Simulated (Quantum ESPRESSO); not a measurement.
# Monolayer Al2O3: surface electronic structure, part 5 of 8

Wanted: the bands by layer, the work function or ionisation potential, and valence spectra of monolayer Al2O3.

Quantum ESPRESSO 7.5; DFT, PBEsol, plane waves, ultrasoft GBRV pseudopotentials, scalar-relativistic (the session's first sound run).

So far. Step 2 (The crystal that the slab is cut from): At this level the gap is 4.77 eV on the k-mesh of the self-consistent run, which can miss the band edges.

### Step 7. With LDA: self-consistent run

This step: DFT, LDA, plane waves, ultrasoft GBRV pseudopotentials, scalar-relativistic (Quantum ESPRESSO 7.5).

The run is repeated with LDA on the same cell, to see how much the levels hang on the functional.

scf.in reads:

```
&control
  calculation = 'scf'
  prefix = 'pes'
  outdir = './tmp'
  pseudo_dir = './pp'
  tprnfor = .true.
/
&system
  ibrav = 0
  nat = 5
  ntyp = 2
  ecutwfc = 40.0
  ecutrho = 200.0
  occupations = 'smearing'
  nbnd = 20
  smearing = 'fd'
  degauss = 0.00147
/
&electrons
  conv_thr = 5e-09
  mixing_beta = 0.3
  electron_maxstep = 120
  mixing_mode = 'local-TF'
/
ATOMIC_SPECIES
O 15.9990 o_lda_v1.2.uspp.F.UPF
Al 26.9815 al_lda_v1.uspp.F.UPF
CELL_PARAMETERS angstrom
 2.884324830 0.000000000 0.000000000
 -1.442162410 2.497897410 0.000000000
 0.000000000 0.000000000 19.151435160
ATOMIC_POSITIONS crystal
O 0.333333330 0.666666670 0.607345220
Al 0.000000000 0.000000000 0.572262300
O 0.666666670 0.333333330 0.500000000
Al 0.000000000 0.000000000 0.427737700
O 0.333333330 0.666666670 0.392654780
K_POINTS automatic
12 12 1 0 0 0
```

Started as:

```console
OMP_NUM_THREADS=1 mpirun -n 8 pw.x -nk 8 -in scf.in > scf.out
```

Log:

```text
[banner, memory and clock lines left out]
Program PWSCF v.7.5 starts

          URL

     Message from routine setup:
     using ibrav=0 with symmetry is DISCOURAGED, use correct ibrav instead

     G-vector sticks info

     bravais-lattice index     =            0
     lattice parameter (alat)  =       5.4506  a.u.
     unit-cell volume          =     931.1437 (a.u.)^3
     number of atoms/cell      =            5
     number of atomic types    =            2
     number of electrons       =        24.00
     number of Kohn-Sham states=           20
     kinetic-energy cutoff     =      40.0000  Ry
     charge density cutoff     =     200.0000  Ry
     scf convergence threshold =      5.0E-09
     mixing beta               =       0.3000
     number of iterations used =            8  local-TF  mixing
     Exchange-correlation= SLA  PZ   NOGX NOGC
                           (   1   1   0   0   0   0   0)

     celldm(1)=   5.450584  celldm(2)=   0.000000  celldm(3)=   0.000000
     celldm(4)=   0.000000  celldm(5)=   0.000000  celldm(6)=   0.000000

     crystal axes: (cart. coord. in units of alat)
               a(1) = (   1.000000   0.000000   0.000000 )
               a(2) = (  -0.500000   0.866025   0.000000 )
               a(3) = (   0.000000   0.000000   6.639833 )

     reciprocal axes: (cart. coord. in units 2 pi/alat)
               b(1) = (  1.000000  0.577351 -0.000000 )
               b(2) = (  0.000000  1.154701  0.000000 )
               b(3) = (  0.000000 -0.000000  0.150606 )

     PseudoPot. # 1 for O  read from file:
     ./pp/o_lda_v1.2.uspp.F.UPF
     Pseudo is Ultrasoft + core correction, Zval =  6.0
     Generated by new atomic code, or converted to UPF format
     Using radial grid of  737 points,  5 beta functions with:
                l(1) =   0
                l(2) =   0
                l(3) =   1
                l(4) =   1
                l(5) =   2
     Q(r) pseudized with  8 coefficients,  rinner =    0.900   0.900   0.900
                                                       0.900   0.900

     PseudoPot. # 2 for Al read from file:
     ./pp/al_lda_v1.uspp.F.UPF
     Pseudo is Ultrasoft + core correction, Zval =  3.0
     Generated by new atomic code, or converted to UPF format
     Using radial grid of  893 points,  3 beta functions with:
                l(1) =   0
                l(2) =   1
                l(3) =   2
     Q(r) pseudized with  8 coefficients,  rinner =    0.900   0.900   0.900
                                                       0.900   0.900

     atomic species   valence    mass     pseudopotential
     O                 6.00    15.99900     O ( 1.00)
     Al                3.00    26.98150     Al( 1.00)

     12 Sym. Ops. (no inversion) found

   Cartesian axes

     site n.     atom                  positions (alat units)
         1        O      tau(   1) = (  -0.0000000   0.5773500   4.0326708  )
         2        Al     tau(   2) = (   0.0000000   0.0000000   3.7997261  )
         3        O      tau(   3) = (   0.5000000   0.2886750   3.3199165  )
         4        Al     tau(   4) = (   0.0000000   0.0000000   2.8401069  )
         5        O      tau(   5) = (  -0.0000000   0.5773500   2.6071622  )

     number of k points=    19  Fermi-Dirac smearing, width (Ry)=  0.0015
                       cart. coord. in units 2pi/alat
        k(    1) = (   0.0000000   0.0000000   0.0000000), wk =   0.0138889
        k(    2) = (   0.0000000   0.0962251   0.0000000), wk =   0.0833333
        k(    3) = (   0.0000000   0.1924502   0.0000000), wk =   0.0833333
        k(    4) = (   0.0000000   0.2886753   0.0000000), wk =   0.0833333
        k(    5) = (   0.0000000   0.3849004   0.0000000), wk =   0.0833333
        k(    6) = (   0.0000000   0.4811254   0.0000000), wk =   0.0833333
        k(    7) = (   0.0000000  -0.5773505   0.0000000), wk =   0.0416667
        k(    8) = (   0.0833333   0.1443376   0.0000000), wk =   0.0833333
        k(    9) = (   0.0833333   0.2405627   0.0000000), wk =   0.1666667
        k(   10) = (   0.0833333   0.3367878   0.0000000), wk =   0.1666667
        k(   11) = (   0.0833333   0.4330129   0.0000000), wk =   0.1666667
        k(   12) = (   0.0833333   0.5292380   0.0000000), wk =   0.1666667
        k(   13) = (   0.1666667   0.2886753   0.0000000), wk =   0.0833333
        k(   14) = (   0.1666667   0.3849004   0.0000000), wk =   0.1666667
        k(   15) = (   0.1666667   0.4811254   0.0000000), wk =   0.1666667
        k(   16) = (   0.1666667   0.5773505   0.0000000), wk =   0.0833333
        k(   17) = (   0.2500000   0.4330129   0.0000000), wk =   0.0833333
        k(   18) = (   0.2500000   0.5292380   0.0000000), wk =   0.1666667
        k(   19) = (   0.3333333   0.5773505   0.0000000), wk =   0.0277778

     Dense  grid:    44623 G-vectors     FFT dimensions: (  25,  25, 180)

     Smooth grid:    31549 G-vectors     FFT dimensions: (  24,  24, 150)

     Initial potential from superposition of free atoms

     starting charge      23.9956, renormalised to      24.0000

     negative rho (up, down):  1.468E-04 0.000E+00
     Starting wfcs are   20 randomized atomic wfcs

     per-process dynamical memory:    35.8 Mb

     Self-consistent Calculation

     iteration #  1     ecut=    40.00 Ry     beta= 0.30
     Davidson diagonalization with overlap
     ethr =  1.00E-02,  avg # of iterations =  6.7

     negative rho (up, down):  6.540E-07 0.000E+00

     total energy              =    -110.86937964 Ry
     estimated scf accuracy    <       1.11098833 Ry

     iteration #  2     ecut=    40.00 Ry     beta= 0.30
     Davidson diagonalization with overlap
     ethr =  4.63E-03,  avg # of iterations =  1.0

     total energy              =    -110.70795504 Ry
     estimated scf accuracy    <       0.43523762 Ry

     iteration #  3     ecut=    40.00 Ry     beta= 0.30
     Davidson diagonalization with overlap
     ethr =  1.81E-03,  avg # of iterations =  2.3

     total energy              =    -110.77595840 Ry
     estimated scf accuracy    <       0.02914670 Ry

     iteration #  4     ecut=    40.00 Ry     beta= 0.30
     Davidson diagonalization with overlap
     ethr =  1.21E-04,  avg # of iterations =  6.7

     negative rho (up, down):  2.391E-05 0.000E+00

     total energy              =    -110.77392087 Ry
     estimated scf accuracy    <       0.01032170 Ry

     iteration #  5     ecut=    40.00 Ry     beta= 0.30
     Davidson diagonalization with overlap
     ethr =  4.30E-05,  avg # of iterations =  3.3

     total energy              =    -110.77353788 Ry
[...]
total energy              =    -110.77220740 Ry
     estimated scf accuracy    <       0.00148648 Ry

     iteration # 10     ecut=    40.00 Ry     beta= 0.30
     Davidson diagonalization with overlap
     ethr =  6.19E-06,  avg # of iterations =  5.1

     negative rho (up, down):  5.705E-03 0.000E+00

     total energy              =    -110.77250846 Ry
     estimated scf accuracy    <       0.00043661 Ry

     iteration # 11     ecut=    40.00 Ry     beta= 0.30
     Davidson diagonalization with overlap
     ethr =  1.82E-06,  avg # of iterations =  2.4

     negative rho (up, down):  8.936E-05 0.000E+00

     total energy              =    -110.77245718 Ry
     estimated scf accuracy    <       0.00013490 Ry

     iteration # 12     ecut=    40.00 Ry     beta= 0.30
     Davidson diagonalization with overlap
     ethr =  5.62E-07,  avg # of iterations =  5.4

     negative rho (up, down):  7.213E-04 0.000E+00

     total energy              =    -110.77247888 Ry
     estimated scf accuracy    <       0.00008284 Ry

     iteration # 13     ecut=    40.00 Ry     beta= 0.30
     Davidson diagonalization with overlap
     ethr =  3.45E-07,  avg # of iterations =  2.4

     negative rho (up, down):  3.974E-04 0.000E+00

     total energy              =    -110.77250401 Ry
     estimated scf accuracy    <       0.00002037 Ry

     iteration # 14     ecut=    40.00 Ry     beta= 0.30
     Davidson diagonalization with overlap
     ethr =  8.49E-08,  avg # of iterations =  2.1

     negative rho (up, down):  3.264E-04 0.000E+00

     total energy              =    -110.77250437 Ry
     estimated scf accuracy    <       0.00000707 Ry

     iteration # 15     ecut=    40.00 Ry     beta= 0.30
     Davidson diagonalization with overlap
     ethr =  2.95E-08,  avg # of iterations =  4.0

     negative rho (up, down):  3.330E-04 0.000E+00

     total energy              =    -110.77250566 Ry
     estimated scf accuracy    <       0.00000110 Ry

     iteration # 16     ecut=    40.00 Ry     beta= 0.30
     Davidson diagonalization with overlap
     ethr =  4.56E-09,  avg # of iterations =  1.8

     negative rho (up, down):  2.989E-04 0.000E+00

     total energy              =    -110.77250704 Ry
     estimated scf accuracy    <       0.00000173 Ry

     iteration # 17     ecut=    40.00 Ry     beta= 0.30
     Davidson diagonalization with overlap
     ethr =  4.56E-09,  avg # of iterations =  2.2

     negative rho (up, down):  3.097E-04 0.000E+00

     total energy              =    -110.77250825 Ry
     estimated scf accuracy    <       0.00000035 Ry

     iteration # 18     ecut=    40.00 Ry     beta= 0.30
     Davidson diagonalization with overlap
     ethr =  1.47E-09,  avg # of iterations =  1.8

     negative rho (up, down):  3.083E-04 0.000E+00

     End of self-consistent calculation

          k = 0.0000 0.0000 0.0000 (  4045 PWs)   bands (ev):

   -22.2883 -21.1430 -19.9062  -8.7494  -5.8066  -5.2263  -5.2263  -4.9578
    -4.9578  -4.3412  -4.3412  -3.9898   1.0968   3.5761   3.8228   4.6668
     5.1762   5.7270   6.9297   8.2552

          k = 0.0000 0.0962 0.0000 (  4037 PWs)   bands (ev):

   -22.2003 -21.0759 -19.8720  -8.6984  -6.0667  -5.3796  -5.3480  -5.3251
    -5.0136  -4.5832  -4.3557  -3.8446   1.5044   3.7801   4.0604   4.8608
     5.3677   5.9048   7.0872   8.3580

          k = 0.0000 0.1925 0.0000 (  4015 PWs)   bands (ev):

   -21.9456 -20.8861 -19.7825  -8.5972  -6.8542  -6.0563  -5.9594  -5.5685
    -5.1619  -4.7511  -4.4142  -3.7325   2.3980   4.2944   4.6015   5.4156
     5.8904   6.4064   7.4912   8.5687

          k = 0.0000 0.2887 0.0000 (  3992 PWs)   bands (ev):

   -21.5540 -20.6096 -19.6768  -8.6488  -7.9072  -6.7704  -6.5551  -5.8600
    -5.3551  -4.6451  -4.5184  -3.8013   3.2614   4.8930   5.1932   6.1886
     6.5080   6.9532   7.7063   8.3676

          k = 0.0000 0.3849 0.0000 (  3980 PWs)   bands (ev):

   -21.0824 -20.3092 -19.6154  -9.0315  -8.8934  -7.5011  -6.5213  -6.1202
    -5.5387  -4.6362  -4.4736  -4.0351   3.7313   5.1636   5.5108   6.8910
     6.9248   7.6529   7.8810   8.7978

          k = 0.0000 0.4811 0.0000 (  3940 PWs)   bands (ev):

   -20.6311 -20.0708 -19.6506  -9.5805  -9.4621  -8.0038  -6.2961  -6.1849
    -5.6676  -4.7267  -4.3581  -4.3349   3.8500   5.0331   5.3381   7.0865
     7.8397   8.4239   8.9549   9.1866

          k = 0.0000-0.5774 0.0000 (  3892 PWs)   bands (ev):

   -20.4064 -19.9789 -19.7169  -9.8263  -9.6371  -8.1834  -6.3579  -5.9747
    -5.7137  -4.7603  -4.5458  -4.2825   3.8627   4.9421   5.2116   7.0246
     8.6601   9.0371   9.0689  10.1645

          k = 0.0833 0.1443 0.0000 (  4025 PWs)   bands (ev):

   -22.0289 -20.9474 -19.8100  -8.6202  -6.5492  -5.9033  -5.8513  -5.4099
    -5.1394  -4.6840  -4.4580  -3.7410   2.1505   4.1433   4.4499   5.2405
     5.7302   6.2525   7.3738   8.5197

          k = 0.0833 0.2406 0.0000 (  3996 PWs)   bands (ev):

[...]
6.3384   6.8341   7.6714   8.3722

          k = 0.0833 0.3368 0.0000 (  3980 PWs)   bands (ev):

[...]
6.7570   7.2817   7.7982   8.5738

          k = 0.0833 0.4330 0.0000 (  3969 PWs)   bands (ev):

[...]
7.3693   8.1668   8.3668   9.0203

          k = 0.0833 0.5292 0.0000 (  3939 PWs)   bands (ev):

[...]
8.4026   8.8671   9.1425   9.8836

          k = 0.1667 0.2887 0.0000 (  3975 PWs)   bands (ev):

[...]
6.7282   7.2432   7.7046   8.3866

          k = 0.1667 0.3849 0.0000 (  3981 PWs)   bands (ev):

[...]
7.0730   8.0127   8.3303   8.8300

          k = 0.1667 0.4811 0.0000 (  3966 PWs)   bands (ev):

[...]
7.9384   8.6151   9.1217   9.4318

          k = 0.1667 0.5774 0.0000 (  3960 PWs)   bands (ev):

   -20.2588 -19.9095 -19.7253  -9.6134  -9.3620  -7.9714  -7.1950  -6.8672
    -5.6748  -5.4526  -4.5440  -3.9092   4.7746   5.4682   6.1263   7.4438
     8.7631   9.1090   9.1217   9.7404

          k = 0.2500 0.4330 0.0000 (  3983 PWs)   bands (ev):

   -20.4963 -19.9925 -19.6285  -9.1426  -9.0796  -8.1152  -7.0452  -6.9546
    -5.9359  -5.6749  -4.2919  -3.9183   5.0148   5.8626   6.7984   7.3211
     7.5386   8.6145   9.0844   9.2517

          k = 0.2500 0.5292 0.0000 (  3976 PWs)   bands (ev):

   -20.1649 -19.8692 -19.7371  -9.4028  -9.0845  -7.9663  -7.4553  -7.4381
    -6.2657  -5.3090  -4.5848  -3.7951   5.3500   5.6546   6.7665   7.9842
     8.4439   8.8669   9.2813   9.4924

          k = 0.3333 0.5774 0.0000 (  3966 PWs)   bands (ev):

   -19.9533 -19.8653 -19.8250  -9.3795  -8.9135  -7.9581  -7.8024  -7.5680
    -6.6118  -5.0241  -4.8151  -3.7343   5.6205   5.6342   6.9715   8.6640
     8.6713   8.8625   9.0438   9.2944

     the Fermi energy is    -1.9553 ev

!    total energy              =    -110.77250832 Ry
     estimated scf accuracy    <          4.8E-09 Ry
     smearing contrib. (-TS)   =       0.00000000 Ry
     internal energy E=F+TS    =    -110.77250832 Ry

     The total energy is F=E-TS. E is the sum of the following terms:
     one-electron contribution =    -849.59300716 Ry
     hartree contribution      =     432.46832454 Ry
     xc contribution           =     -30.57352463 Ry
     ewald contribution        =     336.92569894 Ry

     convergence has been achieved in  18 iterations

     negative rho (up, down):  3.083E-04 0.000E+00

     Forces acting on atoms (cartesian axes, Ry/au):

     atom    1 type  1   force =     0.00000000    0.00000000   -0.01354738
     atom    2 type  2   force =     0.00000000   -0.00000000    0.00632797
     atom    3 type  1   force =     0.00000000    0.00000000    0.00000000
     atom    4 type  2   force =     0.00000000    0.00000000   -0.00632797
     atom    5 type  1   force =     0.00000000    0.00000000    0.01354738

     Total force =     0.021146     Total SCF correction =     0.000019

     XML data file, charge density, pseudopotentials, collected wavefunctions

                                        0.00s GPU  (     236 calls)
```

Wall time 10 s (8 MPI ranks of Arm Neoverse V2, shared host).

Numbers from this step:

- free energy: -1507.1368 eV
- Fermi energy: -1.955 eV
- gap on the k-mesh: 4.829 eV

The value for the gap on the k-mesh stays at 4.83 eV, as in step 4 (changed since: LDA ultrasoft GBRV and potentials gbrv-LDA-1.5).

### Step 8. With LDA: planar potential

pp.x writes the bare plus Hartree potential and average.x takes its planar mean, whose flat part in the vacuum is the vacuum level.

pp.in reads:

```
&inputpp
  prefix = 'pes'
  outdir = './tmp'
  filplot = 'v.dat'
  plot_num = 11
/
```

average.in reads:

```
1
v.dat
1.0
400
3
3.779
```

Started as:

```console
OMP_NUM_THREADS=1 pp.x -in pp.in > pp.out
OMP_NUM_THREADS=1 average.x < average.in > average.out
```

Log:

```text
[banner, memory and clock lines left out]
Program POST-PROC v.7.5 starts

          URL

     ./tmp/pes.save/

     IMPORTANT: XC functional enforced from input :
     Exchange-correlation= PZ
                           (   1   1   0   0   0   0   0)
     Any further DFT definition will be discarded
     Please, verify this is what you really want

     G-vector sticks info

     negative rho (up, down):  3.083E-04 0.000E+00

     Calling punch_plot, plot_num =  11
     Writing data to file  v.dat
     Message from routine chdens:
     namelist plot not found or invalid, exiting
```

It took 1.4 s on 1 MPI rank.

Numbers from this step:

| Quantity | Value |
| --- | --- |
| ionisation potential, upper face | 8.737 eV |
| upper vacuum level less the lowest empty level (Kohn–Sham affinity) | 3.907 eV |
| ionisation potential, lower face | 8.737 eV |

From the valence-band maximum. Planar mean, electrostatic potential against z:

```csv
z (Å),"planar mean, electrostatic potential (eV)"
0,8.74
1,8.74
2,8.74
3,8.74
4,8.74
5,8.73
6,8.60
7,3.40
8,-12.5
9,-1.20
10,-1.81
11,-12.0
12,-0.519
13,8.50
14,8.73
15,8.74
16,8.74
17,8.74
18,8.74
19,8.74
```

(Part 5 of 8 ends here.)

[Logs are printed without paths, hosts, clocks, repeated set-up lines and the standing remarks that a program may print on its own settings, such as how far it seeks lower states.]

[Hosts, paths, dates, database ids (printed as entryN), source tags and the programs' standing remarks are cut or masked in the printed files.]

[Maps of the electrostatic potential energy from the unnamed code leave out the sawtooth potential of an applied field or a dipole correction, so their vacuum need not be flat; work functions include it.]
